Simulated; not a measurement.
# AlClO (Pmmn): the host for defect calculations

Aim: the runs on the perfect crystal AlClO (Pmmn) that a defect calculation needs first.

Calculated with an electronic-structure code; plane-wave PAW DFT, PBEsol; single point of the host's primitive cell on a dense mesh, in the first sound run; inputs show where later runs differ.

### Step 1. The structure

It takes space group Pmmn (No. 59, orthorhombic). Conventional cell: a = 3.139 Å, b = 3.638 Å, c = 8.287 Å, α = 90.00°, β = 90.00°, γ = 90.00°. Nearest to Al lie 4 O at 1.87 to 1.98 Å and 2 Cl at 2.30 Å. Cl has 2 Al at 2.30 Å nearest. Nearest to O lie 4 Al at 1.87 to 1.98 Å. Farther neighbours and most contacts between anions are not listed.

### Step 2. Primitive cell on a dense mesh

A dense mesh gives the host's converged energy, against which the supercell's sampling is tested.

The input, dense/input.yaml:

```yaml
crystal:
  lattice:
    - [3.1388512231, 0.0, 0.0]
    - [0.0, 3.6378670591, 0.0]
    - [0.0, 0.0, 8.2874769945]
  atoms:
    - { symbol: Al, position: [0.5, 0.0, 0.9007079656] }
    - { symbol: Al, position: [0.0, 0.5, 0.0992920344] }
    - { symbol: Cl, position: [0.0, 0.0, 0.6983615182] }
    - { symbol: Cl, position: [0.5, 0.5, 0.3016384818] }
    - { symbol: O, position: [0.5, 0.5, 0.9532312664] }
    - { symbol: O, position: [0.0, 0.0, 0.0467687336] }
basis:
  ecutwfc: 420
  xc_grid: 2
hamiltonian:
  xc: pbesol
kpoints:
  mp_grid: { grid: [9, 8, 4] }
scf:
  occupations: { method: fermi_dirac, width: 0.01 }
  max_iter: 80
```

Launch:

```console
dft run input.yaml --threads 4 --pin off --max-ram 15073MiB --backend cpu --events-out ev --progress --plain --runs-dir out
```

Numbers of over 12 decimals in the logs are rounded to 6 here.

Output:

```text
Engine: dft, aarch64-unknown-linux-gnu
Pseudopotentials: kind: paw
Pseudopotential: Al, paw, valence charge 3, recommended cutoff 420 eV (normal), Al.paw
Pseudopotential: Cl, paw, valence charge 7, recommended cutoff 420 eV (normal), Cl.paw
Pseudopotential: O, paw, valence charge 6, recommended cutoff 420 eV (normal), O.paw
Functional definition: PBEsol
  exchange = pbesol_x
  correlation = pbesol_c
Crystal: 6 atoms, lattice volume = 94.632 Å³
Basis set: ecut = 420 eV, 1805 PW (Γ), exchange–correlation on 48×50×120 points (8 copies of the dense FFT grid, shifted against one another)
Bands: 22, of which v1, the nominal top of the filled ones, is band 16 counted from 1 (15 counted from 0)
Symmetry: 8 space group operations
Space group: Pmmn (ITA 59), of the structure as read, at distance tolerance 4.6e-5 Å
k-points: 75 of 288
Non-local potential: Al, projectors of the file, l = 0: 2, l = 1: 2, l = 2: 1
Non-local potential: Cl, projectors of the file, l = 0: 2, l = 1: 2, l = 2: 2
Non-local potential: O, projectors of the file, l = 0: 2, l = 1: 2, l = 2: 1
PAW form: soft (Blöchl's): semilocal exchange-correlation on the pseudo side does not see the compensation charge
PAW frozen core: Al, regenerated for the run's functional, and the local potential with it (the file was generated under x = pbe(κ = 0.804, μ = 0.219515), c = pbe(β = 0.066725))
PAW frozen core: Cl, regenerated for the run's functional, and the local potential with it (the file was generated under x = pbe(κ = 0.804, μ = 0.219515), c = pbe(β = 0.066725))
PAW frozen core: O, regenerated for the run's functional, and the local potential with it (the file was generated under x = pbe(κ = 0.804, μ = 0.219515), c = pbe(β = 0.066725))
PAW one-centre angular grid: Al, 110 points (default); XC on 64 Gauss nodes
PAW one-centre angular grid: Cl, 110 points (default); XC on 64 Gauss nodes
PAW one-centre angular grid: O, 110 points (default); XC on 64 Gauss nodes
Initial density: superposition of atomic densities (neutral atoms: chi_scale 0, normalization atom), corrected by the library's trained network
Initial wavefunctions: pseudopotential atomic-orbital guess
Functional: x = pbesol(κ = 0.804, μ = 0.123457), c = pbesol(β = 0.046)
SCF iter   1: F=—  HF=-4301.719943 eV  |F-HF|=—  |Δ(HF+E_count)|=         —  Δρ=9.32e-3  dr2=7.02e-2  ethr=1.77e-3  ⟨swp⟩=7.5  Hψ=9983  notcnv=0
preconditioner: auto → Resta (q_TF=auto, 2.277 Å⁻¹)  ε∞=3.2  [insulator: Δε(μ)=5.620 eV  Ē_g=14.453 eV  σ=0.010 eV  W_gap=1.00  n_scr=18 (ndim 8)  ℏωp=21.6 eV  f_vac=0.109  D(μ)=0.00/eV (n_scr^D=0)  ε∞_Penn≈3.2]
SCF iter   2: F=—  HF=-4301.699980 eV  |F-HF|=—  |Δ(HF+E_count)|=   2.00e-2  Δρ=2.19e-3  dr2=4.06e-3  ethr=2.20e-4  ⟨swp⟩=2.1  Hψ=3640  notcnv=0  defer=124
SCF iter   3: F=—  HF=-4301.699458 eV  |F-HF|=—  |Δ(HF+E_count)|=   5.22e-4  Δρ=9.04e-4  dr2=5.71e-4  ethr=1.27e-5  ⟨swp⟩=2.7  Hψ=2740  notcnv=0  defer=49
automatic band count: iteration 3 solves 21 bands in place of 22: the levels show a gap, and the empty bands left out lie too high to hold charge; the band table lists the bands solved (type scf.n_extra_bands for more)
SCF iter   4: F=—  HF=-4301.699518 eV  |F-HF|=—  |Δ(HF+E_count)|=   6.02e-5  Δρ=2.88e-4  dr2=4.76e-5  ethr=1.78e-6  ⟨swp⟩=2.7  Hψ=2654  notcnv=0  defer=49
SCF iter   5: F=—  HF=-4301.699545 eV  |F-HF|=—  |Δ(HF+E_count)|=   2.68e-5  Δρ=3.41e-5  dr2=1.13e-6  ethr=1.49e-7  ⟨swp⟩=2.5  Hψ=2764  notcnv=0  defer=49
SCF iter   6: F=-4301.699547 eV  HF=-4301.699547 eV  |F-HF|=5.62e-8  |Δ(HF+E_count)|=   2.08e-6  Δρ=7.69e-6  dr2=9.31e-8  ethr=3.13e-10  ⟨swp⟩=3.0  Hψ=4118  notcnv=0
SCF 1 converged in 6 iterations: F = -4301.699547 eV  dr2 = 9.31e-8
  greatest PAW one-centre occupation: 0.907 electrons in one spin orbital (limit 2), on the Cl atom at site 3 (counted from 0), in its partial waves of l = 0
SCF converged after 6 iterations
Free energy (F): -4301.699547 eV
Harris-Foulkes:  -4301.699547 eV  (|F-HF|=5.62e-8)
Internal energy: -4301.699547 eV  (E = F + TS)
E sigma→0 (E₀):  -4301.699547 eV
Fermi energy:    5.913495 eV
--- Per-component energies (eV) ---
  E_band       = -86.879471
  E_kinetic    = 731.724627
  E_local      = -1992.559497  (includes V_loc(G=0)·N_el)
  E_nonlocal   = 172.546487
  E_hartree    = 784.589113
  E_xc         = -440.557666
  E_vxc        = -493.630332  (∫ρ·V_xc dr)
  E_paw        = -2498.516714  (= ΣΔE_a)
  E_vpaw       = -74.147891  (= ΣTr[D̂ρ^β])
  E_aug_tail   = 0.005165  (compensation charges beyond the density's cutoff)
  E_ewald      = -1059.196780
  E_core_change = 0.265718  (= ΣΔE_core)
  E_smearing   = -0.000000  (= −TS)
  E_closure    = 0.000000  (closes the sum)
  Σ components = -4301.699547   (vs F -4301.699547, Δ=0.00e0)
```

It took 1.5 s on 4 threads of Arm Neoverse V2, shared host; peak memory 0.42 GiB; 5.6 s of CPU time.

### Step 3. Self-consistent run

This step: plane-wave PAW DFT, PBEsol; single point of the defect-free supercell, a test of its k-points.

System of this step: AlClO (Pmmn). The cell holds 240 atoms: 80 Al, 80 Cl and 80 O. Its edges and angles: a = 15.694 Å, b = 15.848 Å, c = 16.575 Å, α = 90.0°, β = 90.0°, γ = 66.7°.

The input, pristine.sampling/input.yaml:

```yaml
crystal:
  lattice:
    - [15.6942561156, 0.0, 0.0]
    - [6.2777024463, 14.5514682363, 0.0]
    - [0.0, 0.0, 16.574953989]
  atoms:
    - { symbol: Al, position: [0.0, 0.25, 0.4503539828] }
    - { symbol: Al, position: [0.1, 0.0, 0.4503539828] }
    - { symbol: Al, position: [0.05, 0.375, 0.0496460172] }
    - { symbol: Al, position: [0.15, 0.125, 0.0496460172] }
    - { symbol: Cl, position: [0.0, 0.0, 0.3491807591] }
    - { symbol: Cl, position: [0.1, 0.25, 0.3491807591] }
    - { symbol: Cl, position: [0.05, 0.125, 0.1508192409] }
    - { symbol: Cl, position: [0.15, 0.375, 0.1508192409] }
    - { symbol: O, position: [0.05, 0.125, 0.4766156332] }
    - { symbol: O, position: [0.15, 0.375, 0.4766156332] }
    - { symbol: O, position: [0.0, 0.0, 0.0233843668] }
    - { symbol: O, position: [0.1, 0.25, 0.0233843668] }
    - { symbol: Al, position: [0.0, 0.25, 0.9503539828] }
    - { symbol: Al, position: [0.1, 0.0, 0.9503539828] }
    - { symbol: Al, position: [0.05, 0.375, 0.5496460172] }
    - { symbol: Al, position: [0.15, 0.125, 0.5496460172] }
    - { symbol: Cl, position: [0.0, 0.0, 0.8491807591] }
    - { symbol: Cl, position: [0.1, 0.25, 0.8491807591] }
    - { symbol: Cl, position: [0.05, 0.125, 0.6508192409] }
    - { symbol: Cl, position: [0.15, 0.375, 0.6508192409] }
    - { symbol: O, position: [0.05, 0.125, 0.9766156332] }
    - { symbol: O, position: [0.15, 0.375, 0.9766156332] }
    - { symbol: O, position: [0.0, 0.0, 0.5233843668] }
    - { symbol: O, position: [0.1, 0.25, 0.5233843668] }
    - { symbol: Al, position: [0.0, 0.75, 0.4503539828] }
    - { symbol: Al, position: [0.1, 0.5, 0.4503539828] }
    - { symbol: Al, position: [0.05, 0.875, 0.0496460172] }
    - { symbol: Al, position: [0.15, 0.625, 0.0496460172] }
    - { symbol: Cl, position: [0.0, 0.5, 0.3491807591] }
    - { symbol: Cl, position: [0.1, 0.75, 0.3491807591] }
[... 204 atom lines left out ...]
    - { symbol: Cl, position: [0.85, 0.625, 0.6508192409] }
    - { symbol: Cl, position: [0.95, 0.875, 0.6508192409] }
    - { symbol: O, position: [0.85, 0.625, 0.9766156332] }
    - { symbol: O, position: [0.95, 0.875, 0.9766156332] }
    - { symbol: O, position: [0.8, 0.5, 0.5233843668] }
    - { symbol: O, position: [0.9, 0.75, 0.5233843668] }
basis:
  ecutwfc: 420
  xc_grid: 2
hamiltonian:
  xc: pbesol
kpoints:
  mp_grid: { grid: [1, 1, 1] }
scf:
  occupations: { method: fermi_dirac, width: 0.01 }
  max_iter: 80
```

Output:

```text
[...]
Crystal: 240 atoms, lattice volume = 3785.296 Å³
Basis set: ecut = 420 eV, 73975 PW (Γ), exchange–correlation on 216×216×240 points (8 copies of the dense FFT grid, shifted against one another)
Bands: 880, of which v1, the nominal top of the filled ones, is band 640 counted from 1 (639 counted from 0)
Symmetry: 160 space group operations
[...]
k-points: 1
[...]
SCF iter   1: F=—  HF=-172068.595408 eV  |F-HF|=—  |Δ(HF+E_count)|=         —  Δρ=9.23e-3  dr2=2.78e0  ethr=1.77e-3  ⟨swp⟩=9.0  Hψ=4830  notcnv=0  defer=36
[...]
SCF iter   7: F=-172067.773734 eV  HF=-172067.773734 eV  |F-HF|=2.86e-7  |Δ(HF+E_count)|=   6.58e-6  Δρ=1.79e-6  dr2=1.36e-7  ethr=7.81e-11  ⟨swp⟩=3.0  Hψ=1766  notcnv=0
SCF 1 converged in 7 iterations: F = -172067.773734 eV  dr2 = 1.36e-7
[...]
SCF converged after 7 iterations
Free energy (F): -172067.773734 eV
[...]
Internal energy: -172067.773734 eV  (E = F + TS)
E sigma→0 (E₀):  -172067.773734 eV
Fermi energy:    5.887748 eV
[...]
```

The job ended after 78 s (4 threads; peak memory 6.5 GiB; 5.1 min of CPU time).

This step gave:

```
energy over dense mesh : 8.67e-4 eV/atom
```

[end of part 1 of 3]

[Logs are printed without paths, hosts, clocks, repeated set-up lines and the standing remarks that a program may print on its own settings, such as how far it seeks lower states.]

[Hosts, paths, dates, database ids (printed as entryN), source tags and the programs' standing remarks are cut or masked in the printed files.]

[Runs of the host that timed out are not shown.]

[For some hosts the program warned that the k-mesh of the response run may be too coarse for force constants and the static dielectric constant; such warnings are not always shown.]
